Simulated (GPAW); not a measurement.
# A GW chain in GPAW: GeAs (P-1), part 2 of 2

Aim: the G0W0 gap of GeAs (P-1) on LDA, step by step.

GPAW 26.7.0; LDA and many-body steps on it, plane waves. Known limits of the many-body steps: not at the basis limit; no spin-orbit coupling; coarse k mesh.

So far. Step 3 (Bands along the symmetry lines): The gap is 0.438 eV, as in the run before at this level. Step 4 (Empty states on the mesh, 4×2×2 mesh, 247 bands): On this mesh the gap is 0.438 eV.

**5. Screening and self-energy, 4×2×2 mesh, 237 bands, screening to 50 eV**

Now the one-shot GW correction: screening in the RPA, then the self-energy of the levels asked for.

This step: G0W0 on LDA, plane waves, PAW.

File run.py:

```python
import json
import numpy as np
from gpaw.mpi import world
from gpaw.response.g0w0 import G0W0

gw = G0W0('full.gpw',
    filename='gw',
    kpts=[0, 3],
    bands=(25, 29),
    ecut=50,
    nbands=237,
    integrate_gamma='WS',
    ppa=True)
gw.calculate()
res = {mode: {k: v for k, v in r.items() if k != 'sigma_eskwn'}
       for mode, r in gw.all_results.items()}

if world.rank == 0:
    with open('result.json', 'w') as f:
        json.dump(res, f, default=lambda x: x.tolist())
```

The run is started by

```console
> mpirun -n 8 gpaw python run.py
```

Numbers of over 12 decimals in the logs are rounded to 6 here.

Log:

```text
Using integrator: PointIntegrator
FrequencyGridDescriptor(from 0.000+0.000j to 0.000+27.211j eV, 2 points)
Nonperiodic BCs:  [False False False]
Using integrator: PointIntegrator
FrequencyGridDescriptor(from 0.000+0.000j to 0.000+27.211j eV, 2 points)
Nonperiodic BCs:  [False False False]
  ___  _ _ _
 |   || | | |
 | | || | | |
 |__ ||_____|
 |___|

BZ k-points: Symmetries present (total): 2

  [... matrices ...]
16 k-points: 4 x 2 x 2 Monkhorst-Pack grid + [1/8,1/4,1/4]
12 k-points in the irreducible part of the Brillouin zone
       k-points in crystal coordinates                weights
   0:     0.00000000    0.00000000    0.00000000          1/16
   1:     0.00000000    0.00000000    0.50000000          1/16
   2:     0.00000000    0.50000000    0.00000000          1/16
   3:     0.00000000    0.50000000    0.50000000          1/16
   4:     0.25000000    0.00000000    0.00000000          2/16
   5:     0.25000000    0.00000000    0.50000000          2/16
   6:     0.25000000    0.50000000    0.00000000          2/16
   7:     0.25000000    0.50000000    0.50000000          2/16
   8:     0.50000000    0.00000000    0.00000000          1/16
   9:     0.50000000    0.00000000    0.50000000          1/16
          ...
  11:     0.50000000    0.50000000    0.50000000          1/16

Distributing spins, k-points and bands (1 x 2 x 4) over 8 processes
Number of blocks: 1

Quasi particle states:
k-points (IBZ indices): [0, 3]
Band range: (25, 29)
  [... matrices ...]
Computational parameters:
Plane wave cut-off: 50 eV
Number of bands: 237
Coulomb cutoff: None
Broadening: 0.1 eV

fxc modes: GW
Kernel: RPA
Using Godby-Needs plasmon-pole approximation:
  Fitting energy: i*E0, E0 = 1.000 Hartree
Summing all q:

Calculating screened Coulomb potential
No Coulomb truncation
FrequencyGridDescriptor(from 0.000+0.000j to 0.000+27.211j eV, 2 points)
Removing empty qpoint cache files...

Calculating chi0 body with:
    Ground state adapter containing:
    Number of spins: 1
    Number of kpoints: 16
    Number of irreducible kpoints: 12
    Number of completely occupied states: 27
    Number of partially occupied states: 27
    Occupied states memory: 16.957397 M / cpu

    Linear response parametrization:
    q_c: [0.0, 0.0, 0.0]
    Number of frequency points: 2
    Planewave cutoff: 50.0
    Number of bands: 237
    Number of planewaves: 237
    Broadening (eta): 1e-06
    comm.size: 8
    kncomm.size: 8
    blockcomm.size: 1

    Memory estimate of potentially large arrays:
        chi0_wGG: 1.714142 M / cpu
Integrating chi0 body.

Symmetries of q_c:
    Direct symmetries (Uq -> q): 2
    Indirect symmetries (TUq -> q): 0
In total 2 allowed symmetries.

  [... matrices ...]
12 groups of equivalent kpoints. 25.0% reduction.

Integral kind: response function
Integrating chi0 head and wings.

Symmetries of q_c:
    Direct symmetries (Uq -> q): 2
    Indirect symmetries (TUq -> q): 0
In total 2 allowed symmetries.

  [... matrices ...]
12 groups of equivalent kpoints. 25.0% reduction.

Integral kind: response function wings

Calculating chi0 body with:
    Ground state adapter containing:
    Number of spins: 1
    Number of kpoints: 16
    Number of irreducible kpoints: 12
    Number of completely occupied states: 27
    Number of partially occupied states: 27
    Occupied states memory: 16.957397 M / cpu

    Linear response parametrization:
[... the further q-points ...]

Results:
f:      Occupation numbers
eps:     KS-eigenvalues [eV]
vxc:     KS vxc [eV]
exx:     Exact exchange [eV]
sigma:   Self-energies [eV]
dsigma:  Self-energy derivatives
Z:       Renormalization factors
qp:      QP-energies [eV]

k-point 0 (0): (0.000, 0.000, 0.000)                GW
band       f     eps     vxc     exx   sigma  dsigma       Z      qp
                                                                   GW
  25   1.000   3.520 -14.604 -15.967   1.715  -0.282   0.780   3.795
  26   1.000   3.671 -14.650 -16.009   1.730  -0.281   0.781   3.960
  27   0.000   5.495 -12.722  -8.829  -3.001  -0.266   0.790   6.200
  28   0.000   5.901 -12.952  -8.772  -3.243  -0.266   0.790   6.640

k-point 1 (3): (0.000, 0.500, 0.500)                GW
band       f     eps     vxc     exx   sigma  dsigma       Z      qp
                                                                   GW
  25   1.000   4.292 -14.186 -15.108   1.328  -0.286   0.778   4.608
  26   1.000   4.704 -14.437 -14.908   0.981  -0.279   0.782   5.103
  27   0.000   5.142 -13.980  -9.938  -2.893  -0.263   0.792   6.052
  28   0.000   5.424 -13.939  -9.959  -2.879  -0.270   0.787   6.290
```

The job ended after 1.7 min (8 MPI ranks of Arm Neoverse V2, shared host; peak memory 4.8 GiB).

Numbers from this step:

```yaml
g0w0_gap_on_the_points_computed: 0.9490 eV
least_direct_g0w0_gap_on_the_computed_points: 0.9490 eV
z_at_the_valence_top: 0.7816
z_at_the_conduction_bottom: 0.7919
starting_gap_on_the_mesh: 0.4377 eV
k_of_the_valence_top: 0, 0.5, 0.5
k_of_the_conduction_bottom: 0, 0.5, 0.5
```

The gap on the mesh goes from 0.44 eV to 0.95 eV, a correction of +0.51 eV.

Limits: finite bands, cutoff and mesh; no spin-orbit coupling; coarse k mesh. v1 is the top filled band, c1 the lowest empty one. The levels before and after the correction (eV, zero at the valence-band top of each column):

```csv
,conduction bottom,valence top
Kohn-Sham,0.44,0.00
G0W0,0.95,0.00
```

```csv
,level,energy (eV)
Kohn-Sham,(0 0.5 0.5) v2,-0.412
Kohn-Sham,(0 0.5 0.5) v1,0.000
Kohn-Sham,(0 0.5 0.5) c1,0.438
Kohn-Sham,(0 0.5 0.5) c2,0.719
G0W0,(0 0.5 0.5) v2,-0.495
G0W0,(0 0.5 0.5) v1,0.000
G0W0,(0 0.5 0.5) c1,0.949
G0W0,(0 0.5 0.5) c2,1.187
```

**6. Where the time went**

Times are wall times on 8 MPI ranks of Arm Neoverse V2, shared host, good to a factor of about two.

```csv
step,time,share,memory (GiB)
ground state,60 s,19 %,2.1
bands along the symmetry lines,45 s,14 %,2.3
empty states on the mesh,1.8 min,35 %,2.3
screening and self-energy,1.7 min,32 %,4.8
```

**7. Results**

```json
{
 "LDA gap": "0.44 eV, direct",
 "G0W0 gap on the mesh": "0.95 eV",
 "GW settings": "4×2×2 mesh, 237 bands, screening to 50 eV, Godby-Needs plasmon pole",
 "known limits": "not at the basis limit; no spin-orbit coupling; coarse k mesh"
}
```

In words: G0W0 moves the gap on the mesh from 0.44 eV to 0.95 eV (+0.51 eV), with Z of 0.78 and 0.79 at the edges. Only 2 of the mesh's irreducible points were corrected, so a valley elsewhere could overtake. Bands and cutoff are finite, so the gap is not at the basis limit. The miss can reach some tenths of an eV and take either sign; the mesh is an error of its own. These stock PAW sets were not made for GW; the filled d or f shell of As and Ge lies in the frozen core, which bears on start and correction. In the G0W0 run levels were corrected at 2 k points alone, so a gap called «on the mesh» is the least over those, and an edge elsewhere would be missed. The 4×2×2 mesh is coarse for this cell, which bears on the long-range parts of exchange and screening. The many-body steps are scalar-relativistic: spin-orbit coupling is not in them.

[Paths, hosts, dates, memory and timing lines, banners, echoed tables and standing remarks are left out of the program output.]

[Logs are printed without paths, hosts, clocks, repeated set-up lines and the standing remarks that a program may print on its own settings, such as how far it seeks lower states.]

[Runs of the session that timed out or met a known fault of the program may be left out.]

[Hosts, paths, dates, database ids (printed as entryN), source tags and the programs' standing remarks are cut or masked in the printed files.]
